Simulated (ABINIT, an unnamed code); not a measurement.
# CaS (Oldhamite): third-order response, part 3 of 3

Which lines does CaS (Oldhamite) show in Raman and infrared spectra?

ABINIT 10.8.3; DFT LDA, scalar-relativistic, plane waves, PseudoDojo norm-conserving pseudopotentials.

So far, mean static dielectric tensor (ions relaxed, fixed cell): step 6 (zone-centre analysis) 11.4.

The database entry behind the starting cell differs from later determinations by our own check (0.1 to 0.3 % short, probably kX units), so it need not match the best structure at ambient conditions.

### 8. Cross-check with the unnamed code

The same cell, potentials and cutoff go through another code, on another k mesh. Its k mesh is centred on Γ.

This step: DFT LDA, scalar-relativistic, plane waves, PseudoDojo norm-conserving pseudopotentials (unnamed code).

Input file input.yaml:

```yaml
crystal:
  lattice:
    - [0.0, 2.7810536645, 2.7810536645]
    - [2.7810536645, 0.0, 2.7810536645]
    - [2.7810536645, 2.7810536645, 0.0]
  atoms:
    - { symbol: Ca, position: [0.0, 0.0, 0.0] }
    - { symbol: S, position: [0.5, 0.5, 0.5] }
kpoints:
  mp_grid: { grid: [8, 8, 8] }
hamiltonian:
  xc: lda
  pseudopotentials: { kind: nc, accuracy: standard }
scf:
  occupations: { method: fixed }
output:
  eigenvalues: true
basis:
  ecutwfc: 816.342
phonons:
  method: dfpt
  dielectric: true
  rigid_motions: translations
  raman: true
```

Started as:

```bash
dft run input.yaml --threads 4 --pin off --max-ram 8192MiB --backend cpu --events-out ev --progress --plain --runs-dir out
```

The log of the run:

```text
Warning: basis.ecutwfc = 816.342 eV is below the records' recommended 979.609905 eV, and the density's cutoff is lower with it unless basis.ecutrho_ratio is high enough to keep the records' density cutoff: compare with a run at a higher cutoff
Engine: dft, x86_64-unknown-linux-gnu
Pseudopotentials: kind: nc
Pseudopotential: Ca, nc, valence charge 10, recommended cutoff 979.609905 eV (normal), Ca.nc.paw (PseudoDojo's, or run here from an input of PseudoDojo's; its table is named by hamiltonian.pseudopotentials.accuracy)
Pseudopotential: S, nc, valence charge 6, recommended cutoff 734.707429 eV (normal), S.nc.paw (PseudoDojo's, or run here from an input of PseudoDojo's; its table is named by hamiltonian.pseudopotentials.accuracy)
Functional definition: SPW92
  exchange = slater_x
  correlation = pw_c
Crystal: 2 atoms, lattice volume = 43.019 Å³
Basis set: ecut = 816.342 eV, 2229 PW (Γ), exchange–correlation on 80×80×80 points (8 copies of the dense FFT grid, shifted against one another)
Bands: 12, of which v1, the nominal top of the filled ones, is band 8 counted from 1 (7 counted from 0)
Symmetry: 48 space group operations
k-points: 59 of 512 (irreducible under 8 space group operations, time reversal used)
Non-local potential: Ca, projectors of the file, l = 0: 2, l = 1: 2, l = 2: 2
Non-local potential: S, projectors of the file, l = 0: 2, l = 1: 2, l = 2: 2
Initial density: superposition of atomic densities (chi_scale 0.1, normalization cell, long waves kept (reshape's long-wave potential 0.00 eV rms))
Initial wavefunctions: pseudopotential atomic-orbital guess
Functional: x = slater, c = lda
SCF iter   1: F=—  HF=-1358.220366 eV  |F-HF|=—  |Δ(HF+E_count)|=         —  Δρ=4.11e-2  dr2=9.38e-1  ethr=3.10e-3  ⟨swp⟩=6.6  Hψ=4859  notcnv=0  defer=86
preconditioner: auto → none  [insulator: Δε(μ)=1.384 eV  Ē_g=8.463 eV  n_scr=14 (ndim 8)  ℏωp=16.0 eV  f_vac=0.000  ε∞_Penn≈4.6]
SCF iter   2: F=—  HF=-1357.875338 eV  |F-HF|=—  |Δ(HF+E_count)|=   3.45e-1  Δρ=1.45e-2  dr2=1.15e-1  ethr=3.10e-3  ⟨swp⟩=3.7  Hψ=2140  notcnv=0  defer=68
SCF iter   3: F=—  HF=-1357.848501 eV  |F-HF|=—  |Δ(HF+E_count)|=   2.68e-2  Δρ=6.18e-3  dr2=1.20e-2  ethr=7.20e-4  ⟨swp⟩=2.5  Hψ=1082  notcnv=0  defer=95
SCF iter   4: F=—  HF=-1357.847005 eV  |F-HF|=—  |Δ(HF+E_count)|=   1.50e-3  Δρ=2.18e-3  dr2=1.89e-3  ethr=7.47e-5  ⟨swp⟩=3.0  Hψ=937  notcnv=0  defer=112
SCF iter   5: F=—  HF=-1357.846742 eV  |F-HF|=—  |Δ(HF+E_count)|=   2.62e-4  Δρ=3.40e-4  dr2=4.11e-5  ethr=1.18e-5  ⟨swp⟩=4.0  Hψ=1348  notcnv=0  defer=112
SCF iter   6: F=—  HF=-1357.846745 eV  |F-HF|=—  |Δ(HF+E_count)|=   3.04e-6  Δρ=2.60e-5  dr2=3.70e-7  ethr=2.57e-7  ⟨swp⟩=2.4  Hψ=1164  notcnv=0  defer=110
SCF iter   7: F=—  HF=-1357.846744 eV  |F-HF|=—  |Δ(HF+E_count)|=   1.29e-6  Δρ=1.66e-6  dr2=8.37e-10  ethr=2.31e-9  ⟨swp⟩=2.0  Hψ=963  notcnv=0  defer=33
SCF iter   8: F=-1357.846744 eV  HF=-1357.846744 eV  |F-HF|=5.53e-11  |Δ(HF+E_count)|=  6.28e-10  Δρ=3.36e-7  dr2=6.69e-11  ethr=1.00e-12  ⟨swp⟩=13.1  Hψ=6819  notcnv=0
SCF 1 converged in 8 iterations: F = -1357.846744 eV  dr2 = 6.69e-11
DFPT response loops at Γ: preconditioner auto → none (the input reference at scf.mixing.eps_inf says where Resta's filter doesn't serve); β = 0.50; Broyden in place of MSR1
── the response to a field inside a basis, on 10×10×10 k-points: an SCF that follows is theirs, and a resumed run solves both again ──
Bands: 9, of which v1, the nominal top of the filled ones, is band 8 counted from 1 (7 counted from 0)
k-points: 110 of 1000 (irreducible under 12 space group operations)
Initial density: handed on by an earlier stage of this run
Initial wavefunctions: pseudopotential atomic-orbital guess (no wavefunctions were taken with the density)
Eigensolver: Dense (110 Hₖ)
SCF iter   1: F=—  HF=-1357.846722 eV  |F-HF|=—  |Δ(HF+E_count)|=         —  Δρ=3.14e-4  dr2=2.89e-6  ethr=1.00e-1
preconditioner: auto → none  [insulator: Δε(μ)=2.115 eV  Ē_g=14.717 eV  n_scr=14 (ndim 8)  ℏωp=21.2 eV  f_vac=0.000  ε∞_Penn≈3.1]
SCF iter   2: F=—  HF=-1357.846723 eV  |F-HF|=—  |Δ(HF+E_count)|=   1.14e-6  Δρ=1.55e-4  dr2=6.80e-7  ethr=1.80e-8
SCF iter   3: F=—  HF=-1357.846724 eV  |F-HF|=—  |Δ(HF+E_count)|=   4.58e-7  Δρ=1.68e-5  dr2=1.19e-7  ethr=4.25e-9
SCF iter   4: F=—  HF=-1357.846724 eV  |F-HF|=—  |Δ(HF+E_count)|=   3.73e-8  Δρ=1.32e-6  dr2=1.53e-10  ethr=7.41e-10
SCF iter   5: F=-1357.846724 eV  HF=-1357.846724 eV  |F-HF|=1.14e-12  |Δ(HF+E_count)|=  2.98e-11  Δρ=2.75e-7  dr2=5.64e-12  ethr=1.00e-12
SCF 1 converged in 5 iterations: F = -1357.846724 eV  dr2 = 5.64e-12
DFPT response loops at Γ: mixed as the last ones told, above
DFPT response loops at Γ: mixed as the last ones told, above
SCF converged after 8 iterations
Free energy (F): -1357.846744 eV
Harris-Foulkes:  -1357.846744 eV  (|F-HF|=5.53e-11)
Internal energy: -1357.846744 eV  (E = F + TS)
E sigma→0 (E₀):  -1357.846744 eV
Fermi energy:    6.578523 eV
--- Per-component energies (eV) ---
  E_band       = -122.991736
  E_kinetic    = 469.258063
  E_local      = -938.007243  (includes V_loc(G=0)·N_el)
  E_nonlocal   = 127.298083
  E_hartree    = 246.316488
  E_xc         = -286.302993
  E_vxc        = -274.173637  (∫ρ·V_xc dr)
  E_ewald      = -976.409142
  E_smearing   = -0.000000  (= −TS)
  E_closure    = 0.000000  (closes the sum)
  Σ components = -1357.846744   (vs F -1357.846744, Δ=0.00e0)
--- Band table (eV; the first three rows and the last of 59) ---
  k-point 0: bands = [... 4 lower, -4.9676, 6.5785, 6.5785, 6.5785, 10.5156, 10.5156, 10.5156, 10.9123]
  k-point 1: bands = [... 4 lower, -4.8360, 5.8436, 6.3073, 6.3073, 10.5590, 10.7693, 10.7693, 11.6832]
  k-point 2: bands = [... 4 lower, -4.5013, 4.5601, 5.7904, 5.7904, 10.7095, 11.4093, 11.4093, 12.8293]
  k-point 58: bands = [... 4 lower, -4.0961, 4.6226, 4.6226, 4.8371, 11.2872, 11.2872, 12.6047, 13.1538]
--- Phonons (Γ-DFPT): 2 representative perturbations + reference, on 59 of 512 k-points (Σ response iterations 6) ---
  k mesh reduced under 8 symmetry operations, with k and −k counted as one. Each operation leaves every solved perturbation unchanged. A smaller set is not considered because the run solves the response to a homogeneous field
  ASR residual: 3.204e-4 → 0.000e0 eV/Å²; symmetrization residual: 1.036e-6 eV/Å²
  ASR residual per site (eV/Å²): 4.95e-5 3.20e-4
  Γ frequencies (cm⁻¹): 0.00 0.00 0.00 242.61 242.61 242.61
  ε∞ (high-frequency dielectric tensor):
        5.402065    -0.000000    -0.000000
       -0.000000     5.402065     0.000000
       -0.000000     0.000000     5.402065
  ε⁰ (static dielectric tensor: ions relaxed, cell fixed):
       11.450732    -0.000000     0.000000
       -0.000000    11.450732    -0.000000
        0.000000    -0.000000    11.450732
  ε⁰ − ε∞ (ionic part):
        6.048666    -0.000000     0.000000
       -0.000000     6.048666    -0.000000
        0.000000    -0.000000     6.048666
  softest optical mode at Γ: 242.61 cm⁻¹; the repairs (sum rule, projections) moved no ω² at Γ by more than (1.66 cm⁻¹)²
  Born effective charges Z* (e; rows j = field, columns β = displacement):
    site 0:
         2.35459   -0.00000    0.00000
         0.00000    2.35459    0.00000
         0.00000   -0.00000    2.35459
    site 1:
        -2.35459    0.00000   -0.00000
        -0.00000   -2.35459   -0.00000
        -0.00000    0.00000   -2.35459
  Z* charge neutrality: 2.417e-4 e pre-enforcement
  solved inside a basis spanned on kpoints, on 10×10×10 k-points: ε∞ is read to err by 1.3e-2, Z* by 1.1e-2 e (field_mesh: kpoints solves on kpoints); Z* is corrected for what the basis lacks
  Raman tensors (in the event stream and the table raman_tensors.tsv): an entry may err by 8.3e-4 Å², one of the second-order susceptibility by 8.3e-20 pm/V (basis, points and sum rule); their sum over the sites missed zero by 8.197e-21 Å² ahead of its enforcement
  optical modes at Γ without the LO–TO term, one row a degenerate level:
      ω (cm⁻¹)  modes    IR ((D/Å)²/amu)  static Raman (Å⁴/amu)  depolarisation
        242.61      3            21.5432                 0.0000               —
  optical modes at Γ + LO–TO along q̂ = [1.0000, 0.0000, 0.0000]:
      ω (cm⁻¹)  modes    IR ((D/Å)²/amu)  static Raman (Å⁴/amu)  depolarisation
        242.61      2            14.3621                 0.0000               —
        353.23      1             7.1811                 0.0000               —
  optical modes at Γ + LO–TO along q̂ = [0.0000, 1.0000, 0.0000]:
      ω (cm⁻¹)  modes    IR ((D/Å)²/amu)  static Raman (Å⁴/amu)  depolarisation
        242.61      2            14.3621                 0.0000               —
        353.23      1             7.1811                 0.0000               —
  optical modes at Γ + LO–TO along q̂ = [0.0000, 0.0000, 1.0000]:
      ω (cm⁻¹)  modes    IR ((D/Å)²/amu)  static Raman (Å⁴/amu)  depolarisation
        242.61      2            14.3621                 0.0000               —
        353.23      1             7.1811                 0.0000               —
```

Elapsed: 1.8 min, on 4 threads of Intel Xeon at 2.70GHz, shared host; peak memory 0.96 GiB; 6.1 min of CPU time.

This step gave:

```
sum-rule residual before enforcement             : 3.20e-4 eV/Å²
miss of the charge sum rule                      : 2.42e-4 e
estimated error of the dielectric tensor         : 0.01327
estimated error of the Born charges              : 0.01056 e
highest optical zone-centre mode (no LO-TO term) : 242.6 cm⁻¹
lowest optical zone-centre mode                  : 242.6 cm⁻¹
mean high-frequency dielectric constant          : 5.402
largest Born charge in size (third of the trace) : 2.355 e
mean static dielectric constant                  : 11.45
```

Transverse modes. Infrared lines, with heights relative to the strongest:

```tsv
position (cm⁻¹)	label	IR intensity ((D/Å)²/amu), degenerate modes summed, relative
243	T1u	100
```

### 9. Side by side: ABINIT PseudoDojo and the unnamed code, PseudoDojo

Worked out from the results:

| Quantity | Value |
| --- | --- |
| root-mean-square difference | 0.07 cm⁻¹ |
| largest difference | 0.07 cm⁻¹ |

Frequencies side by side, by row:

```tsv
q (reciprocal lattice)	mode	ABINIT PseudoDojo (cm⁻¹)	unnamed code, PseudoDojo (cm⁻¹)
0 0 0	1	0	0
0 0 0	2	0	0
0 0 0	3	0	0
0 0 0	4	242.7	242.6
0 0 0	5	242.7	242.6
0 0 0	6	242.7	242.6
```

The two runs side by side. Further quantities:

```tsv
quantity	ABINIT PseudoDojo	unnamed code, PseudoDojo
mean ε∞	5.4	5.402
largest Born charge in size (e; the first before, the second after the charge sum rule)	2.354	2.355
summed IR intensity ((D/Å)²/amu)	21.53	21.54
summed Raman activity (Å⁴/amu)	0	0
```

At the zone centre the largest difference (acoustic modes at Γ apart) is 0.03 % of the highest mode.

### 10. What came out

| Quantity | Value |
| --- | --- |
| space group after relaxation | Fm-3m |
| volume per atom | 21.5 Å³ |
| highest optical zone-centre mode (no LO-TO term) | 242.7 cm⁻¹ |
| highest mode moved by the LO-TO term | 353.2 cm⁻¹ |
| mean high-frequency dielectric constant | 5.4 |
| largest Born charge in size (third of the trace) | 2.35 e |
| mean static dielectric constant | 11.4 |
| imaginary optical modes at the zone centre (no q mesh in this session) | none |
| largest difference from the unnamed code, PseudoDojo | 0.07 cm⁻¹ |

What this shows: No mode is Raman active in this structure; the strongest infrared line lies at 243 cm⁻¹. At the LDA level the optical modes of CaS (Oldhamite) at the zone centre (no LO-TO term) lie at 243 cm⁻¹. Along the directions run, the highest mode that the macroscopic field moves lies at 353 cm⁻¹. Lattice motion raises the mean dielectric constant from 5.4 to 11.44. The Born charge of Ca is 2.354 e against a formal charge of +2, somewhat above it. The Lyddane-Sachs-Teller relation holds: (ωLO/ωTO)² is 2.12 and ε₀/ε∞ is 2.12. ABINIT PseudoDojo and the unnamed code, PseudoDojo agree to 0.07 cm⁻¹ (0.03 % of the highest mode compared) on all solved modes but the acoustic ones at Γ, without the LO-TO term. These are harmonic frequencies at zero temperature: anharmonic shifts and linewidths and thermal expansion are left out. The unnamed code warns that the cutoff lies 17 % under the one recommended for these files; agreement at one cutoff is not convergence.

[Host names and launcher messages were left out of these logs when they were recorded.]

[Logs are printed without paths, hosts, clocks, repeated set-up lines and the standing remarks that a program may print on its own settings, such as how far it seeks lower states.]

[Hosts, paths, dates, database ids (printed as entryN), source tags and the programs' standing remarks are cut or masked in the printed files.]
